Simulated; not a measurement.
# The hydrogen on a lattice site H_F in KF (Fm-3m) at charge −1, part 3 of 3

Wanted: the geometry of H_F at charge −1 in KF (Fm-3m), and the states that it brings. We take a cell of 54 host atoms with 1 F taken out and 1 H put in.

Plane-wave PAW DFT, PBEsol and HSE06; relaxation and single points of a defect supercell at fixed charge in a uniform background.

So far. Step 3 (Relaxing the atoms, HSE06): The largest force component ends at 0.0294 eV/Å, within the tolerance of 0.03 eV/Å. Step 4 (Single point on the relaxed structure): Under HSE06 at one point at (¼, ¼, ¼), the highest filled state is spin up, spread over 53 of 54 atoms, and the lowest empty one, 0.23 eV above it, is spin down, spread over 53 of 54 atoms.

## (4) Single point on the relaxed structure (continued)

Level of this step: plane-wave PAW DFT, HSE06; single point of a supercell at fixed charge in a uniform background; PAW set soft_1.

Electrostatic potential energy in the ac plane at fractional y = 0.500, through the centre, with atoms of F and H within 0.45 Å of it. With pseudopotentials it is smooth inside the atoms' cores, unlike the true potential.

Ten even steps from '_' (-34 eV) to '@' (9 eV), each cell a mean:
```
@@@@@@@@@@@@@@@@@@@@@@@@@@@@@@@@@@@@@@@@@@@@@@@@@@@@@@@@@@@@@@@@
@@@@@@@@@@@@@@@@@@@@@@@@@@@@@@@@@@@@@@@@@@@@@@@@@@@@@@@@@@@@@@@@
@@@@@@##--==%%@@@@@@@@@@@@@@++--++@@@@@@@@@@@@@@%%==--##@@@@@@@@
@@@@@@**____..##@@@@@@@@@@@@==____--@@@@@@@@@@@@%%::____++@@@@@@
@@@@@@@@++..__==@@@@@@@@@@@@%%--__..##@@@@@@@@@@@@##::__::%%@@@@
@@@@@@@@@@%%**%%@@@@@@@@@@@@@@@@##**@@@@@@@@@@@@@@@@@@####@@@@@@
@@@@@@@@@@@@@@@@@@@@@@@@@@@@@@@@@@@@@@@@@@@@@@@@@@@@@@@@@@@@@@@@
@@@@@@@@@@@@@@@@@@@@@@@@@@@@@@@@@@@@@@@@@@@@@@@@@@@@@@@@@@@@@@@@
@@@@@@@@@@@@@@@@@@@@@@@@@@@@@@@@@@@@@@@@@@@@@@@@@@@@@@@@@@@@@@@@
@@@@@@@@@@@@@@@@@@@@@@@@@@@@@@@@@@@@@@@@@@@@@@@@@@@@@@@@@@@@@@@@
@@@@@@##--==%%@@@@@@@@@@@@@@@@%%@@@@@@@@@@@@@@@@%%==--##@@@@@@@@
@@@@@@**____..##@@@@@@@@@@@@@@==--%%@@@@@@@@@@@@%%::____++@@@@@@
@@@@@@@@++..__==@@@@@@@@@@@@@@%%++##@@@@@@@@@@@@@@##..__::%%@@@@
@@@@@@@@@@%%##%%@@@@@@@@@@@@@@@@@@@@@@@@@@@@@@@@@@@@@@####@@@@@@
@@@@@@@@@@@@@@@@@@@@@@@@@@@@@@@@@@@@@@@@@@@@@@@@@@@@@@@@@@@@@@@@
@@@@@@@@@@@@@@@@@@@@@@@@@@@@@@@@@@@@@@@@@@@@@@@@@@@@@@@@@@@@@@@@
@@@@@@@@@@@@@@@@@@@@@@@@@@@@@@@@@@@@@@@@@@@@@@@@@@@@@@@@@@@@@@@@
@@@@@@@@@@@@@@@@@@@@@@@@@@@@@@@@@@@@@@@@@@@@@@@@@@@@@@@@@@@@@@@@
@@@@@@##--==%%@@@@@@@@@@@@@@++--++@@@@@@@@@@@@@@%%==--##@@@@@@@@
@@@@@@**____..##@@@@@@@@@@@@==____--@@@@@@@@@@@@%%::____++@@@@@@
@@@@@@@@++____==@@@@@@@@@@@@%%--__..##@@@@@@@@@@@@##::__::%%@@@@
@@@@@@@@@@%%##%%@@@@@@@@@@@@@@@@####@@@@@@@@@@@@@@@@@@####@@@@@@
@@@@@@@@@@@@@@@@@@@@@@@@@@@@@@@@@@@@@@@@@@@@@@@@@@@@@@@@@@@@@@@@
@@@@@@@@@@@@@@@@@@@@@@@@@@@@@@@@@@@@@@@@@@@@@@@@@@@@@@@@@@@@@@@@
```
Columns run along a (11.3 Å; values clipped at the 3rd and 97th percentile), rows up along c (11.3 Å). Atoms in or near the plane, at fractional coordinates: F at (0.17, 0.17), F at (0.17, 0.50), F at (0.17, 0.83), F at (0.50, 0.17), H at (0.50, 0.50), F at (0.50, 0.83), F at (0.83, 0.17), F at (0.83, 0.50), F at (0.83, 0.83).

Valence density in the ac plane at fractional y = 0.500, through the centre, with atoms of F and H within 0.45 Å of it. It is the smooth field of the valence electrons, not physical close to the nuclei.

Values in units of 1e0 e/Å³, 13 rows by 16 columns, each cell a mean:
```
0.0 0.1 0.2 0.0 0.0 0.0 0.1 0.2 0.1 0.0 0.0 0.1 0.2 0.1 0.0 0.0
0.1 0.8 4.8 1.4 0.1 0.0 0.3 3.7 3.0 0.2 0.0 0.1 2.0 4.5 0.5 0.0
0.0 0.3 4.3 3.8 0.3 0.0 0.1 2.3 5.6 0.7 0.0 0.0 0.9 5.8 1.8 0.1
0.0 0.0 0.1 0.3 0.1 0.0 0.0 0.1 0.2 0.2 0.0 0.0 0.0 0.2 0.2 0.1
0.0 0.1 0.0 0.0 0.0 0.0 0.0 0.0 0.0 0.0 0.0 0.0 0.1 0.0 0.0 0.0
0.1 0.6 2.0 0.4 0.0 0.0 0.1 0.3 0.2 0.0 0.0 0.1 1.2 1.6 0.2 0.0
0.0 0.5 6.9 4.2 0.2 0.0 0.1 0.5 0.8 0.1 0.0 0.1 1.8 8.2 1.7 0.1
0.0 0.0 0.4 0.8 0.2 0.0 0.0 0.1 0.2 0.1 0.0 0.0 0.1 0.7 0.6 0.1
0.0 0.0 0.0 0.0 0.0 0.0 0.0 0.0 0.0 0.0 0.0 0.0 0.0 0.0 0.0 0.0
0.1 0.3 0.5 0.1 0.0 0.0 0.2 0.6 0.2 0.0 0.0 0.1 0.5 0.4 0.1 0.0
0.0 0.8 7.2 3.0 0.1 0.0 0.3 4.8 5.8 0.4 0.0 0.1 2.3 7.6 1.1 0.1
0.0 0.1 1.7 2.2 0.2 0.0 0.0 0.8 2.8 0.6 0.1 0.0 0.3 2.5 1.3 0.1
0.0 0.0 0.0 0.1 0.1 0.0 0.0 0.0 0.1 0.1 0.0 0.0 0.0 0.1 0.1 0.0
```
Columns run along a (11.3 Å), rows up along c (11.3 Å). Atoms in or near the plane, at fractional coordinates: F at (0.17, 0.17), F at (0.17, 0.50), F at (0.17, 0.83), F at (0.50, 0.17), H at (0.50, 0.50), F at (0.50, 0.83), F at (0.83, 0.17), F at (0.83, 0.50), F at (0.83, 0.83).

From the caveats of place-levels on the HSE06 run of this state at one point at (¼, ¼, ¼), each cut to its opening words:

- charge −1 (1 μB): how wide its charge is, is not read beside other atoms or cores, and a band state would take no correction
- charge −1 (1 μB): a band-filling correction moves a carrier to the host's band edge, which changes its energy by -0.343 eV
- charge −1 (1 μB): its alignment with the host at atomic sites is doubtful: the cell is too small to show whether the defect's potential has decayed: take a larger one
- charge −1 (1 μB): flagged: gap may close across zone
- charge −1 (1 μB): flagged: stability check not made

## (5) Summary of results

```
charge                                                                 : −1
total moment                                                           : 1.00 μB, locked in the input
energy gained in the first finished relaxation of this state as set up : 0.22 eV, from the randomly displaced start
largest displacement from the ideal sites (PBEsol)                     : 0.04 Å
neighbours of H28 (PBEsol)                                             : K 2.69, K 2.69, K 2.69, K 2.69, K 2.69, K 2.69 Å
move of H28 off its site                                               : 0.00 Å
highest filled state at the first k-point                              : spin up, spread over 53 of 54 atoms
lowest empty state at the first k-point                                : 0.23 eV above it, spin down, spread over 53 of 54 atoms
largest moment in an atom's sphere                                     : 0.01 μB on H28, 0.0 Å from the centre
```

**Reading.** At charge −1 the cell relaxes by 0.22 eV from its start (a figure that depends in part on that start) in its first finished relaxation; after the last one (PBEsol) atoms stand up to 0.04 Å from the ideal sites; at the first k-point the highest filled state is spread over 53 of 54 atoms and the lowest empty one lies 0.23 eV above it. place-levels (HSE06) holds charge −1 at 1 μB, and puts (0/−1) at 8.35 eV (with band filling) above the valence top, with a gap of 8.30 eV. The energy fell by 0.222 eV from the randomly displaced start; against the sites as typed, K51 ends farthest off, by 0.04 Å, once the mean shift is taken out. The forces under HSE06 were under the tolerance (0.03 eV/Å) from the start, so no atom moved. Under HSE06 at one point at (¼, ¼, ¼), the place-levels run that reads this state adds a band-filling term of -0.34 eV, which it does where it finds carriers beyond a band edge of the host. Under HSE06 the spin or a carrier reads as spread out; as far as it is, those hyperfine couplings shrink as the cell grows and aren't those of a centre alone. What this leaves open: one k-point off the zone centre stands for the whole zone.

Measured cost of this study's runs, whether or not they are used above, on shared hosts:

| run | level | formula | atoms | charge | k-mesh | cutoff | hardware | runs | wall time |
| --- | --- | --- | --- | --- | --- | --- | --- | --- | --- |
| SCF | PBEsol | KF | 2 to 54 | 0 | 1×1×1 to 9×9×9 | 420 eV | 8 threads of Arm Neoverse V2 | 2 | 0.72 to 2.2 s each |
| relaxation of atoms | PBEsol, spin-polarised | K27HF26 | 54 | -1 to +1 | 1×1×1 | 420 eV | 8 threads of Arm Neoverse V2 | 2 | 42 to 48 s each |
| relaxation of atoms | PBEsol | K27HF26 | 54 | 0 | 1×1×1 | 420 eV | 8 threads of Arm Neoverse V2 | 1 | 20 s |
| write-host-input (post-processing) | – | KF | 2 | 0 | – | – | 8 threads of Arm Neoverse V2 | 3 | 0.32 to 1.4 s each |
| relaxation of atoms, from a saved state | HSE06, spin-polarised | K27HF26 | 54 | -1 to +1 | 1×1×1 | 420 eV | 8 threads of Arm Neoverse V2 | 2 | 94 to 95 s each |
| relaxation of atoms, from a saved state | HSE06 | K27HF26 | 54 | 0 | 1×1×1 | 420 eV | 8 threads of Arm Neoverse V2 | 1 | 1.8 min |
| SCF and fields at the nuclei, from a saved state | HSE06, spin-polarised | K27HF26 | 54 | -1 to +1 | 1×1×1 | 420 eV | 8 threads of Arm Neoverse V2 | 2 | 4.6 to 4.7 min each |
| SCF, from a saved state | HSE06 | K27HF26 | 54 | 0 | 1×1×1 | 420 eV | 8 threads of Arm Neoverse V2 | 1 | 1.8 min |
| SCF | HSE06 | KF | 54 | 0 | 1×1×1 | 420 eV | 8 threads of Arm Neoverse V2 | 2 | 45 to 97 s each |
| place-levels (post-processing) | HSE06 | K27HF26 | 54 | 0 | – | – | 8 threads of Arm Neoverse V2 | 1 | 0.18 s |
| place-levels (post-processing) (altered settings) | HSE06 | K27HF26 | 54 | 0 | – | – | 8 threads of Arm Neoverse V2 | 1 | 0.17 s |
| cell relaxation | PBEsol | KF | 2 | 0 | 9×9×9 | 420 eV | 4 threads of Intel Xeon Platinum 8259CL at 2.50GHz (Skylake/Cascade Lake) | 1 | 5.4 s |
| DFPT phonons | PBEsol | KF | 2 | 0 | 8×8×8 | 420 eV | 4 threads of Intel Xeon Platinum 8259CL at 2.50GHz (Skylake/Cascade Lake) | 1 | 7.3 s |
| relaxation of atoms | HSE06 | F; H | 2 | 0 | 1×1×1 | 420 eV | 4 threads of Arm Neoverse V1 | 2 | 9.5 to 18 s each |
| SCF | HSE06 | K | 1 | 0 | 6×6×6 | 420 eV | 4 threads of Arm Neoverse V1 | 1 | 8 s |

Each time is that of one step. Some steps read the files of earlier runs, which need not all be listed here.

[Logs are printed without paths, hosts, clocks, repeated set-up lines and the standing remarks that a program may print on its own settings, such as how far it seeks lower states.]

[Hosts, paths, dates, database ids (printed as entryN), source tags and the programs' standing remarks are cut or masked in the printed files.]

[A defect's name tells the site on which it was built; relaxed atoms can leave that site.]

[For some hosts the program warned that the k-mesh of the response run may be too coarse for force constants and the static dielectric constant; such warnings are not shown here.]
